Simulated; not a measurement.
## Bands, cutoff and cost in G0W0 for V2O5 (layers cut from the bulk crystal)

How do accuracy and time trade against each other in G0W0 on V2O5 (layers cut from the bulk crystal)?

Main program and level: unnamed code; G0W0 on PBEsol, plane waves, PAW; PAW set soft_1.

## Step 1: The starting structure

The cell holds 14 atoms: 10 O and 4 V. Cell: a = 6.232 Å, b = 6.445 Å, c = 32.300 Å, α = 90.0°, β = 90.0°, γ = 75.5°. It derives from V2O5. Vacuum lies along c.

The structure was relaxed with PBEsol-D3(BJ). The runs that relaxed it are not among those shown. The Coulomb interaction is cut off across the vacuum.

## Step 2: 615 empty bands, screening to 36 eV

Now the one-shot GW correction: screening in the RPA, then the self-energy of the levels asked for. This step takes PAW set soft_1 files.

input.yaml

```yaml
crystal:
  lattice:
    - [6.2321272406, 0.0138519239, 0.0]
    - [1.6050157544, 6.2422893518, 0.0]
    - [0.0, 0.0, 32.3]
  atoms:
    - { symbol: O, position: [0.6548563055, 0.8853358069, 0.4299229422] }
    - { symbol: O, position: [0.9652492083, 0.307019585, 0.4410496874] }
    - { symbol: O, position: [0.0088111111, 0.8787485282, 0.4777852016] }
    - { symbol: V, position: [0.7191148331, 0.8830084327, 0.4767225207] }
    - { symbol: V, position: [0.8686038878, 0.3376915269, 0.486295923] }
    - { symbol: O, position: [0.659620787, 0.1868788248, 0.4930962243] }
    - { symbol: O, position: [0.7583868568, 0.6100831308, 0.4948866658] }
    - { symbol: O, position: [0.3379892575, 0.5249390607, 0.5051133342] }
    - { symbol: O, position: [0.4367553273, 0.9481433666, 0.5069037757] }
    - { symbol: V, position: [0.2277722265, 0.7973306645, 0.513704077] }
    - { symbol: V, position: [0.3772612812, 0.2520137588, 0.5232774793] }
    - { symbol: O, position: [0.0875650032, 0.2562736632, 0.5222147984] }
    - { symbol: O, position: [0.131126906, 0.8280026064, 0.5589503126] }
    - { symbol: O, position: [0.4415198088, 0.2496863845, 0.5700770578] }
  periodic: [true, true, false]
kpoints:
  mp_grid: { grid: [4, 4, 1] }
hamiltonian:
  xc: pbesol
  pseudopotentials: { kind: paw, paw: { folder: soft_1 }, xc_functional: pbe }
scf:
  occupations: { method: fixed }
gw:
  n_empty_bands: 615
  ecut_chi: 36
  qp_bands: [v4, c4]
  qp_kpoints: band_edges
  screening: { model: contour_deformation }
```

Command:

```
$ dft run input.yaml --threads 2 --pin off --max-ram 73728MiB --backend cuda --events-out ev --progress --plain --runs-dir out --devices 1 --max-vram 13GiB
```

Numbers of over 12 decimals in the logs are rounded to 6 here.

The program printed:

```text
GPUs: using 1 of 1 available (devices: 1).
Engine: dft, x86_64-unknown-linux-gnu
Pseudopotentials: kind: paw
Pseudopotential: O, paw, valence charge 6, recommended cutoff 420 eV (normal), soft_1/O.paw
Pseudopotential: V, paw, valence charge 13, recommended cutoff 420 eV (normal), soft_1/V.paw
Functional definition: PBEsol
  exchange = pbesol_x
  correlation = pbesol_c
device memory: the entry about to start is reckoned to put 4.8 GiB on a device that reports 36.4 GiB free (of which the cap on the GPU budget leaves the run 13.0 GiB)
GPU FFT provider: cuFFT
GPU libraries: cuBLAS 13.8.2, cuFFT 12.4.0, cuSOLVER 12.3.4
Crystal: 14 atoms, lattice volume = 1255.840 Å³
Basis set: ecut = 420 eV, 24541 PW (Γ)
Bands: 70, of which v1, the nominal top of the filled ones, is band 56 counted from 1 (55 counted from 0)
Symmetry: 2 space group operations
Space group: P-1 (ITA 2), of the structure as read, at distance tolerance 1.1e-4 Å
k-points: 10 of 16
Non-local potential: O, projectors of the file, l = 0: 2, l = 1: 2, l = 2: 1
Non-local potential: V, projectors of the file, l = 0: 3, l = 1: 2, l = 2: 3, l = 3: 1
PAW form: soft (Blöchl's): semilocal exchange-correlation on the pseudo side does not see the compensation charge
PAW frozen core: O, regenerated for the run's functional, and the local potential with it (the file was generated under x = pbe(κ = 0.804, μ = 0.219515), c = pbe(β = 0.066725))
PAW frozen core: V, regenerated for the run's functional, and the local potential with it (the file was generated under x = pbe(κ = 0.804, μ = 0.219515), c = pbe(β = 0.066725))
PAW one-centre angular grid: O, 110 points (default); XC on 64 Gauss nodes
PAW one-centre angular grid: V, 590 points (default); XC on 64 Gauss nodes
Initial density: superposition of atomic densities (neutral atoms: chi_scale 0, normalization atom)
Initial wavefunctions: pseudopotential atomic-orbital guess
GPU buffer pool allocated for 437400 grid points (all kernels)
GPU transforms: local potential and band sums: pruned to the plane-wave sphere, on 45×45×216
Functional: x = pbesol(κ = 0.804, μ = 0.123457), c = pbesol(β = 0.046)
SCF iter   1: F=—  HF=-17174.218744 eV  |F-HF|=—  |Δ(HF+E_count)|=         —  Δρ=8.64e-2  dr2=9.69e1  ethr=3.10e-3  ⟨swp⟩=6.8  Hψ=2918  notcnv=0  defer=120
preconditioner: auto → Resta (q_TF=auto, 1.824 Å⁻¹)  ε∞=1.6  [insulator: Δε(μ)=5.699 eV  Ē_g=12.297 eV  n_scr=122 (ndim 8)  ℏωp=9.4 eV  f_vac=0.808  ε∞_Penn≈1.6  vacuum switching on, ρ_ref=1.1e-2 e/Å³]
SCF iter   2: F=—  HF=-17225.466366 eV  |F-HF|=—  |Δ(HF+E_count)|=    5.12e1  Δρ=2.45e-1  dr2=9.45e2  ethr=3.10e-3  ⟨swp⟩=5.3  Hψ=2436  notcnv=0  defer=116  recentre
SCF iter   3: F=—  HF=-17162.293893 eV  |F-HF|=—  |Δ(HF+E_count)|=    6.32e1  Δρ=5.30e-2  dr2=4.08e1  ethr=3.10e-3  ⟨swp⟩=5.1  Hψ=2018  notcnv=0  defer=120
SCF iter   4: F=—  HF=-17156.304057 eV  |F-HF|=—  |Δ(HF+E_count)|=    5.99e0  Δρ=1.59e-2  dr2=3.02e0  ethr=3.10e-3  ⟨swp⟩=2.8  Hψ=1488  notcnv=0  defer=109
SCF iter   5: F=—  HF=-17155.979251 eV  |F-HF|=—  |Δ(HF+E_count)|=   3.25e-1  Δρ=1.02e-2  dr2=1.32e0  ethr=2.69e-3  ⟨swp⟩=3.1  Hψ=1286  notcnv=0  defer=116
SCF iter   6: F=—  HF=-17156.138184 eV  |F-HF|=—  |Δ(HF+E_count)|=   1.59e-1  Δρ=1.27e-2  dr2=2.59e0  ethr=1.18e-3  ⟨swp⟩=3.3  Hψ=1274  notcnv=0  defer=116
SCF iter   7: F=—  HF=-17155.913229 eV  |F-HF|=—  |Δ(HF+E_count)|=   2.25e-1  Δρ=5.10e-3  dr2=3.94e-1  ethr=1.18e-3  ⟨swp⟩=3.2  Hψ=996  notcnv=0  defer=120
SCF iter   8: F=—  HF=-17155.873472 eV  |F-HF|=—  |Δ(HF+E_count)|=   3.98e-2  Δρ=3.03e-3  dr2=1.38e-1  ethr=3.52e-4  ⟨swp⟩=2.4  Hψ=929  notcnv=0  defer=120
SCF iter   9: F=—  HF=-17155.861646 eV  |F-HF|=—  |Δ(HF+E_count)|=   1.18e-2  Δρ=1.14e-3  dr2=2.08e-2  ethr=1.23e-4  ⟨swp⟩=2.9  Hψ=1200  notcnv=0  defer=120
SCF iter  10: F=—  HF=-17155.859159 eV  |F-HF|=—  |Δ(HF+E_count)|=   2.49e-3  Δρ=3.14e-4  dr2=1.36e-3  ethr=1.86e-5  ⟨swp⟩=2.8  Hψ=1086  notcnv=0  defer=120
SCF iter  11: F=—  HF=-17155.859044 eV  |F-HF|=—  |Δ(HF+E_count)|=   1.15e-4  Δρ=7.00e-5  dr2=5.87e-5  ethr=1.22e-6  ⟨swp⟩=2.8  Hψ=1285  notcnv=0  defer=120
SCF iter  12: F=—  HF=-17155.859066 eV  |F-HF|=—  |Δ(HF+E_count)|=   2.20e-5  Δρ=4.97e-5  dr2=3.19e-5  ethr=5.24e-8  ⟨swp⟩=2.9  Hψ=1259  notcnv=0  defer=119
SCF iter  13: F=—  HF=-17155.859066 eV  |F-HF|=—  |Δ(HF+E_count)|=   4.97e-7  Δρ=2.07e-5  dr2=4.89e-6  ethr=2.85e-8  ⟨swp⟩=2.9  Hψ=1071  notcnv=0  defer=118
SCF iter  14: F=—  HF=-17155.859067 eV  |F-HF|=—  |Δ(HF+E_count)|=   1.25e-6  Δρ=9.53e-6  dr2=9.14e-7  ethr=4.37e-9  ⟨swp⟩=2.5  Hψ=1005  notcnv=0  defer=118
SCF iter  15: F=—  HF=-17155.859067 eV  |F-HF|=—  |Δ(HF+E_count)|=   2.51e-7  Δρ=3.77e-6  dr2=1.83e-7  ethr=8.16e-10  ⟨swp⟩=2.6  Hψ=1035  notcnv=0  defer=118
SCF iter  16: F=-17155.859067 eV  HF=-17155.859067 eV  |F-HF|=6.32e-9  |Δ(HF+E_count)|=   7.21e-8  Δρ=1.56e-6  dr2=2.70e-8  ethr=8.93e-11  ⟨swp⟩=14.8  Hψ=3046  notcnv=0
SCF 1 converged in 16 iterations: F = -17155.859067 eV  dr2 = 2.70e-8
  greatest PAW one-centre occupation: 1.000 electrons in one spin orbital (limit 2), on the V atom at site 9 (counted from 0), in its partial waves of l = 0
[...]
`?` marks the rows in doubt; gw_qp.tsv's column doubts and the gw_qp event give each row's grounds
    ik  band        ε_KS         Σx   Σc(E_QP)       V_xc       Z   E_QP_lin       E_QP  E_QP is
     0    53     -9.3190   -25.4424     4.3544   -20.3948  0.7018   -10.0307   -10.0122  root
     0    54     -9.1916   -25.2933     4.2833   -20.2924  0.7049    -9.9282    -9.9092  root
     0    55     -9.0245   -25.3286     4.2513   -20.4147  0.7118    -9.7016    -9.6871  root
     0    56     -8.9749   -25.4508     4.2652   -20.5006  0.7070    -9.6763    -9.6599  root
     0    57     -6.1953   -16.3080    -5.5439   -24.3559  0.7123    -3.4972    -3.6913  root ?
     0    58     -6.1644   -16.0654    -5.5519   -24.1129  0.7113    -3.4782    -3.6688  root ?
     0    59     -5.1831   -17.0622    -5.1380   -24.5557  0.7110    -2.5020    -2.8277  root ?
     0    60     -5.1548   -16.4906    -5.3576   -24.1732  0.7065    -2.5061    -2.8299  root ?
     1    53     -9.3959   -25.2173     4.2461   -20.2875  0.6995   -10.0976   -10.0796  root
     1    54     -9.1717   -25.3512     4.3284   -20.3157  0.7049    -9.8969    -9.8788  root
     1    55     -8.9631   -25.4462     4.1987   -20.5949  0.7109    -9.6299    -9.6158  root
     1    56     -8.9431   -25.4947     4.2467   -20.5862  0.7098    -9.6196    -9.6049  root
     1    57     -6.2377   -15.9872    -5.5542   -24.0443  0.7140    -3.5423    -3.7348  root ?
     1    58     -6.2193   -16.1706    -5.6474   -24.3324  0.7115    -3.5138    -3.7049  root ?
     1    59     -5.3062   -16.3985    -5.1602   -23.8725  0.7153    -2.6639    -2.9924  root ?
     1    60     -5.1043   -16.8220    -5.3670   -24.5426  0.7070    -2.4101    -2.7506  root ?
     2    53     -9.4183   -25.0189     4.0025   -20.4134  0.7054   -10.0340   -10.0213  root
     2    54     -9.1564   -25.3735     4.3165   -20.3613  0.7048    -9.8697    -9.8522  root
     2    55     -9.0117   -25.3532     4.0904   -20.6332  0.7114    -9.6543    -9.6412  root
     2    56     -8.9319   -25.5484     4.2961   -20.5767  0.7079    -9.6232    -9.6075  root
     2    57     -6.2895   -15.8345    -5.8411   -24.2196  0.7112    -3.5464    -3.7455  root ?
     2    58     -6.2627   -16.1665    -5.4360   -24.0879  0.7163    -3.5888    -3.7772  root ?
     2    59     -5.2203   -16.3115    -5.2200   -23.8600  0.7155    -2.5843    -2.8919  root ?
     2    60     -5.0931   -16.5189    -5.2854   -24.0903  0.7075    -2.4473    -2.8071  root ?
     3    53     -9.3762   -25.2443     4.2638   -20.2914  0.7070   -10.0824   -10.0654  root
     3    54     -9.1919   -25.2928     4.2696   -20.3184  0.7049    -9.9148    -9.8967  root
     3    55     -9.0183   -25.3412     4.2434   -20.4457  0.7120    -9.6843    -9.6703  root
     3    56     -8.9453   -25.5545     4.2909   -20.5904  0.7086    -9.6340    -9.6184  root
     3    57     -6.3347   -15.9549    -5.5852   -24.0174  0.7147    -3.6389    -3.8573  root ?
     3    58     -6.2825   -16.2409    -5.4125   -24.1457  0.7169    -3.5922    -3.7902  root ?
     3    59     -5.3534   -16.7315    -5.2324   -24.3564  0.7173    -2.6597    -2.9609  root ?
     3    60     -5.2323   -16.8536    -5.1097   -24.3045  0.7124    -2.5699    -2.8911  root ?
     4    53     -9.2736   -25.3168     4.3474   -20.2560  0.7033   -10.0060    -9.9870  root
     4    54     -9.2277   -25.3652     4.2100   -20.4938  0.7057    -9.9048    -9.8890  root
     4    55     -9.0230   -25.3982     4.2482   -20.4899  0.7087    -9.6980    -9.6831  root
     4    56     -8.9713   -25.3273     4.0869   -20.6142  0.7130    -9.6101    -9.5975  root
     4    57     -6.4116   -15.9812    -5.5420   -23.9515  0.7187    -3.7111    -3.9832  root ?
     4    58     -6.3021   -16.1065    -5.5834   -24.1977  0.7145    -3.5944    -3.7942  root ?
     4    59     -5.3847   -16.5264    -5.2145   -24.1130  0.7173    -2.7039    -3.0125  root ?
     4    60     -5.1781   -16.5351    -5.1987   -24.0231  0.7119    -2.5383    -2.8887  root ?
     5    53     -9.2752   -25.3461     4.2574   -20.4350  0.7074    -9.9439    -9.9289  root
     5    54     -9.2186   -25.2438     4.0668   -20.5670  0.7053    -9.8418    -9.8287  root
     5    55     -9.0435   -25.3522     4.1765   -20.5151  0.7074    -9.7191    -9.7041  root
     5    56     -8.9240   -25.4295     4.1428   -20.6630  0.7129    -9.5601    -9.5476  root
     5    57     -6.4466   -15.9593    -5.5034   -23.8753  0.7217    -3.7472    -4.0341  root ?
     5    58     -6.4101   -15.7984    -5.8076   -24.1071  0.7152    -3.6651    -3.9089  root ?
     5    59     -5.2838   -16.5745    -5.2373   -24.1699  0.7137    -2.6117    -2.9257  root ?
     5    60     -5.1561   -16.3772    -5.3109   -23.9712  0.7101    -2.5148    -2.8730  root ?
[...]
8    53     -9.2959   -25.1944     4.3141   -20.1785  0.7043   -10.0161    -9.9977  root
     8    54     -9.1842   -25.4284     4.2333   -20.5247  0.7068    -9.8705    -9.8546  root
     8    55     -9.0150   -25.3883     4.1849   -20.5513  0.7091    -9.6816    -9.6672  root
     8    56     -8.9541   -25.4089     4.1546   -20.6491  0.7151    -9.5708    -9.5593  root
     8    57     -6.5579   -15.7395    -5.7262   -23.8648  0.7207    -3.8206    -4.1587  root ?
     8    58     -6.4379   -16.0722    -5.5206   -23.9854  0.7207    -3.7408    -4.0454  root ?
     8    59     -5.4388   -16.6797    -5.1857   -24.2549  0.7188    -2.7428    -3.0492  root ?
     8    60     -5.2719   -16.5499    -5.1254   -23.9721  0.7143    -2.6255    -2.9752  root ?
     9    53     -9.3303   -25.5599     4.3090   -20.5613  0.7031   -10.0374   -10.0198  root
     9    54     -9.1443   -25.4863     4.3781   -20.4019  0.7060    -9.8687    -9.8506  root
     9    55     -9.0878   -25.2180     4.1512   -20.4073  0.7062    -9.7627    -9.7473  root
     9    56     -8.8783   -25.3679     3.9233   -20.9099  0.7189    -9.4211    -9.4129  root
     9    57     -6.5678   -15.6406    -5.8263   -23.8783  0.7205    -3.8161    -4.1564  root ?
     9    58     -6.5629   -15.8948    -5.5613   -23.8514  0.7237    -3.8402    -4.1676  root ?
     9    59     -5.4484   -16.6448    -5.2308   -24.2727  0.7186    -2.7407    -3.0513  root ?
     9    60     -5.2594   -16.3698    -5.2092   -23.8541  0.7117    -2.6350    -2.9844  root ?
[key lines of the parts left out:]
SCF converged after 16 iterations
Free energy (F): -17155.859067 eV
Fermi energy:    -8.878266 eV
```

The job ended after 77 s (1 × NVIDIA H100 80GB HBM3 (shared by 6 runs) with 2 threads of AMD EPYC 7R13 (Zen 3), shared host; peak memory 4.9 GiB; 1.9 min of CPU time).

This step gave:

* bands summed: 671
* plane waves in the screening matrix: 591
* q-points in the mesh: 16
* G0W0 gap on the mesh: 5.245 eV
* k of the valence top: -0.5, -0.5, 0
* k of the conduction bottom: -0.5, -0.5, 0
* starting gap on the mesh: 2.310 eV
* Z at the valence top: 0.7189
* Z at the conduction bottom: 0.7237
* least direct G0W0 gap on the computed points: 5.245 eV

The gap on the mesh goes from 2.31 eV to 5.25 eV, a correction of +2.93 eV. The program marks an edge row as in doubt. Between the two edge states, bare exchange in place of the xc potential would open the gap by 12.41 eV, and correlation takes back 9.48 eV.

## Step 3: 1494 empty bands, screening to 65 eV

Bands and screening cutoff are moved together, since each hides the error of the other.

Changes to input.yaml since step 2:

```diff
@@ -28,5 +28,6 @@
   occupations: { method: fixed }
+  convergence: { dr2_threshold: 1.0e-10 }
 gw:
-  n_empty_bands: 615
-  ecut_chi: 36
+  n_empty_bands: 1494
+  ecut_chi: 65.0
   qp_bands: [v4, c4]
```

The program printed:

```text
GPUs: using 1 of 1 available (devices: 1).
[...]
GPU FFT provider: cuFFT
GPU libraries: cuBLAS 13.8.2, cuFFT 12.4.0, cuSOLVER 12.3.4
Crystal: 14 atoms, lattice volume = 1255.840 Å³
Basis set: ecut = 420 eV, 24541 PW (Γ)
Bands: 70, of which v1, the nominal top of the filled ones, is band 56 counted from 1 (55 counted from 0)
[... 1 set-up line as in the run before ...]
[...]
k-points: 10 of 16
[...]
GPU buffer pool allocated for 437400 grid points (all kernels)
[...]
SCF iter   1: F=—  HF=-17174.218744 eV  |F-HF|=—  |Δ(HF+E_count)|=         —  Δρ=8.64e-2  dr2=9.69e1  ethr=3.10e-3  ⟨swp⟩=6.8  Hψ=2918  notcnv=0  defer=120
[...]
SCF iter  21: F=-17155.859067 eV  HF=-17155.859067 eV  |F-HF|=1.46e-10  |Δ(HF+E_count)|=  2.18e-11  Δρ=6.20e-8  dr2=5.11e-11  ethr=1.00e-12  ⟨swp⟩=14.0  Hψ=3174  notcnv=0
SCF 1 converged in 21 iterations: F = -17155.859067 eV  dr2 = 5.11e-11
[...]
NSCF: frozen V_eff on 10 k-points
[...]
G₀W₀ screening: q 1/10
[... further progress lines ...]
[...]
SCF converged after 21 iterations
Free energy (F): -17155.859067 eV
[...]
Internal energy: -17155.859067 eV  (E = F + TS)
E sigma→0 (E₀):  -17155.859067 eV
Fermi energy:    -8.878287 eV
[...]
--- Band table (eV; the first three rows and the last of 10) ---
  k-point 0: bands = [... 52 lower, -9.3190, -9.1916, -9.0246, -8.9749, -6.1953, -6.1645, -5.1832, -5.1549, ... 10 higher]
[...]
0    56     -8.9749   -25.4508     4.2680   -20.5006  0.6973    -9.6730    -9.6571  root
     0    57     -6.1953   -16.3080    -6.0926   -24.3558  0.7013    -3.9851    -4.2400  root ?
     0    58     -6.1645   -16.0654    -6.0990   -24.1129  0.7006    -3.9530    -4.2160  root ?
     0    59     -5.1832   -17.0622    -5.4294   -24.5557  0.7002    -2.8919    -3.1192  root ?
     0    60     -5.1549   -16.4906    -5.6410   -24.1732  0.6959    -2.9086    -3.1134  root ?
     1    53     -9.3959   -25.2173     4.2263   -20.2875  0.6908   -10.1182   -10.0993  root
     1    54     -9.1717   -25.3512     4.3268   -20.3157  0.6955    -9.8983    -9.8804  root
     1    55     -8.9631   -25.4462     4.2001   -20.5949  0.7009    -9.6281    -9.6143  root
     1    56     -8.9432   -25.4947     4.2486   -20.5862  0.6997    -9.6174    -9.6031  root
     1    57     -6.2378   -15.9872    -6.0981   -24.0442  0.7034    -4.0265    -4.2788  root ?
     1    58     -6.2193   -16.1706    -6.2140   -24.3324  0.7005    -4.0124    -4.2715  root ?
     1    59     -5.3062   -16.3985    -5.4301   -23.8725  0.7052    -3.0563    -3.2623  root ?
     1    60     -5.1043   -16.8220    -5.6592   -24.5426  0.6963    -2.8066    -3.0429  root ?
[...]
9    53     -9.3303   -25.5599     4.3094   -20.5613  0.6939   -10.0368   -10.0195  root
     9    54     -9.1443   -25.4863     4.3820   -20.4019  0.6968    -9.8642    -9.8466  root
     9    55     -9.0878   -25.2180     4.1392   -20.4073  0.6967    -9.7750    -9.7593  root
     9    56     -8.8783   -25.3679     3.9170   -20.9099  0.7079    -9.4276    -9.4192  root
     9    57     -6.5679   -15.6406    -6.2219   -23.8783  0.7102    -4.3389    -4.5520  root ?
     9    58     -6.5629   -15.8948    -5.9405   -23.8514  0.7135    -4.3398    -4.5469  root ?
     9    59     -5.4484   -16.6448    -5.5604   -24.2727  0.7080    -3.1619    -3.3810  root ?
     9    60     -5.2595   -16.3698    -5.4601   -23.8541  0.7013    -3.0157    -3.2354  root ?
```

It took 2.7 min on 1 × NVIDIA H100 80GB HBM3 (shared by 6 runs) with 2 threads; peak memory 12 GiB.

This step gave:

```
bands summed                                 : 1550
plane waves in the screening matrix          : 1481
q-points in the mesh                         : 16
G0W0 gap on the mesh                         : 4.867 eV
k of the valence top                         : -0.5, -0.5, 0
k of the conduction bottom                   : -0.5, -0.5, 0
starting gap on the mesh                     : 2.310 eV
Z at the valence top                         : 0.7079
Z at the conduction bottom                   : 0.7102
least direct G0W0 gap on the computed points : 4.867 eV
```

Against the run with 4×4×1 mesh, 615 empty bands, screening to 36 eV, PAW set soft_1 files, the gap moves by −0.38 eV.

## Step 4: Convergence and cost

Times are wall times on 1 × NVIDIA H100 80GB HBM3 (shared by 6 runs) with 2 threads of AMD EPYC 7R13 (Zen 3), shared host, good to a factor of about two.

```tsv
mesh	files	frequency	bands summed	cutoff (eV)	start (eV)	G0W0 (eV)	time	host memory (GiB)
4×4×1	PAW set soft_1	contour deformation	671	36	2.310	5.245	77 s	4.9
4×4×1	PAW set soft_1	contour deformation	1550	65	2.310	4.867	2.7 min	12
```

The parts of the quasiparticle energy at the two band edges (eV; QP = start + Σx + Σc − Vxc):

```tsv
run	edge	start	Σx	Σc	Vxc	Z	QP
671 bands	valence top	-8.88	-25.37	3.92	-20.91	0.72	-9.41
671 bands	conduction bottom	-6.56	-15.89	-5.56	-23.85	0.72	-4.17
1550 bands	valence top	-8.88	-25.37	3.92	-20.91	0.71	-9.42
1550 bands	conduction bottom	-6.57	-15.64	-6.22	-23.88	0.71	-4.55
```

## Step 5: Results

```json
{"671 bands, 36 eV": "5.245 eV", "1550 bands, 65 eV": "4.867 eV", "mesh and start": "4×4×1, PBEsol"}
```

In words: From 671 to 1550 bands the gap moves by −0.38 eV while the time grows 2.1-fold. The mesh in the plane is coarse for a sheet; gap and any exciton binding can still move on denser ones. The runs have no spin polarisation. For a closed low-spin shell that is the natural state; where a d or f shell is open it is a constraint, and the gap is then not the crystal's own. With d states at the gap, one-shot GW leans hard on its start. The program marks a band-edge row as in doubt, so the gap is less sure than its digits.

[Paths, hosts, dates, memory and timing lines, banners, echoed tables and standing remarks are left out of the program output.]

[Logs are printed without paths, hosts, clocks, repeated set-up lines and the standing remarks that a program may print on its own settings, such as how far it seeks lower states.]

[Runs of the session that timed out or met a known fault of the program may be left out.]

[Cells called generated may have been cut or substituted from an entry of the Crystallography Open Database or the Materials Project.]

[Hosts, paths, dates, database ids (printed as entryN), source tags and the programs' standing remarks are cut or masked in the printed files.]
